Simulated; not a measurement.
# La2O3 (P-3m1): ε0 along the axis against volume, fitted and tested on a withheld row

System: La2O3 (P-3m1), 3 O and 2 La in the cell. From the study “Phonons of La2O3 (P-3m1) against volume”.

Method: DFT LDA, scalar-relativistic, plane waves, PAW; PAW set soft_1. Settings shared by all rows: cutoff 420 eV, 9×9×4 k-mesh. Spin-orbit coupling is left out, which can matter for the heavy elements here. The PAW files were made for PBE; the program adapts parts of them to the functional of the run, but their partial waves stay those of PBE, an approximation that was not tested in this session. Only the zone centre was solved, so an instability at another wavevector cannot show here.

Each row is one cell with its response, relaxed at fixed volume as far as symmetry leaves anything free; energies are extrapolated to zero smearing, and E0 is that at rest; the axis is the Cartesian z axis of the cell; shape and atoms are relaxed in each cell where symmetry leaves them free.

The table, with one value held back:

```
volume (Å³/atom)  ε0 along the axis
          13.987              19.90
          14.298              20.58
          14.609              21.37
           14.92              22.30
          15.231              23.46
          15.386              24.15
          15.541              24.93
          15.852              26.78
          16.163              29.15
          16.474                  ?
```

Q: What ε0 along the axis should the row at volume = 16.474 Å³/atom hold? Fit a suitable law to the other rows.

**Law.** No simple law fixes how ε0 follows the volume; over a few percent its logarithm is smooth, so a cubic in u = ln(V/15.386) is fitted. In symbols, ln ε0 = c0 + c1 u + c2 u² + c3 u³.

**Fit.** Least squares on 9 rows gives c0 = 3.1844, c1 = 2.9932, c2 = 14.4812 and c3 = 46.1346.

```
volume (Å³/atom)   ln ε0  computed     fit  computed − fit
          13.987  2.9907     19.90  19.899           0.001
          14.298  3.0243     20.58  20.585          -0.005
          14.609  3.0620     21.37  21.365           0.005
           14.92  3.1046     22.30  22.302          -0.002
          15.231  3.1553     23.46  23.465          -0.005
          15.386  3.1843     24.15  24.153          -0.003
          15.541  3.2161     24.93  24.926           0.004
          15.852  3.2877     26.78  26.785          -0.005
          16.163  3.3725     29.15  29.152          -0.002
```

At u = 0 the slope d ln ε0 / d ln V is 2.99, so ε0 rises as the cell expands.

**Prediction.** At volume = 16.474 Å³/atom, the fit gives ln ε0 = 3.4712, so the law predicts 32.176. The computed value is 32.24, 0.064 above the prediction (0.2 % of it). The row lies beyond the fitted rows, so this is an extrapolation.

Wall times in the study that this comes from, which may hold more runs than are used here (LDA, La2O3, 5 atoms, k-mesh 9×9×4, cutoff 420 eV), all on 4 threads of Arm Neoverse V2, shared host:

| run | runs | wall time |
| --- | --- | --- |
| cell relaxation | 11 | 5.2 to 17 s each |
| DFPT phonons and Raman tensors | 1 | 6.2 min |
| DFPT phonons | 9 | 79 to 89 s each |

[Logs are printed without paths, hosts, clocks, repeated set-up lines and the standing remarks that a program may print on its own settings, such as how far it seeks lower states.]

[Hosts, paths, dates, database ids (printed as entryN), source tags and the programs' standing remarks are cut or masked in the printed files.]
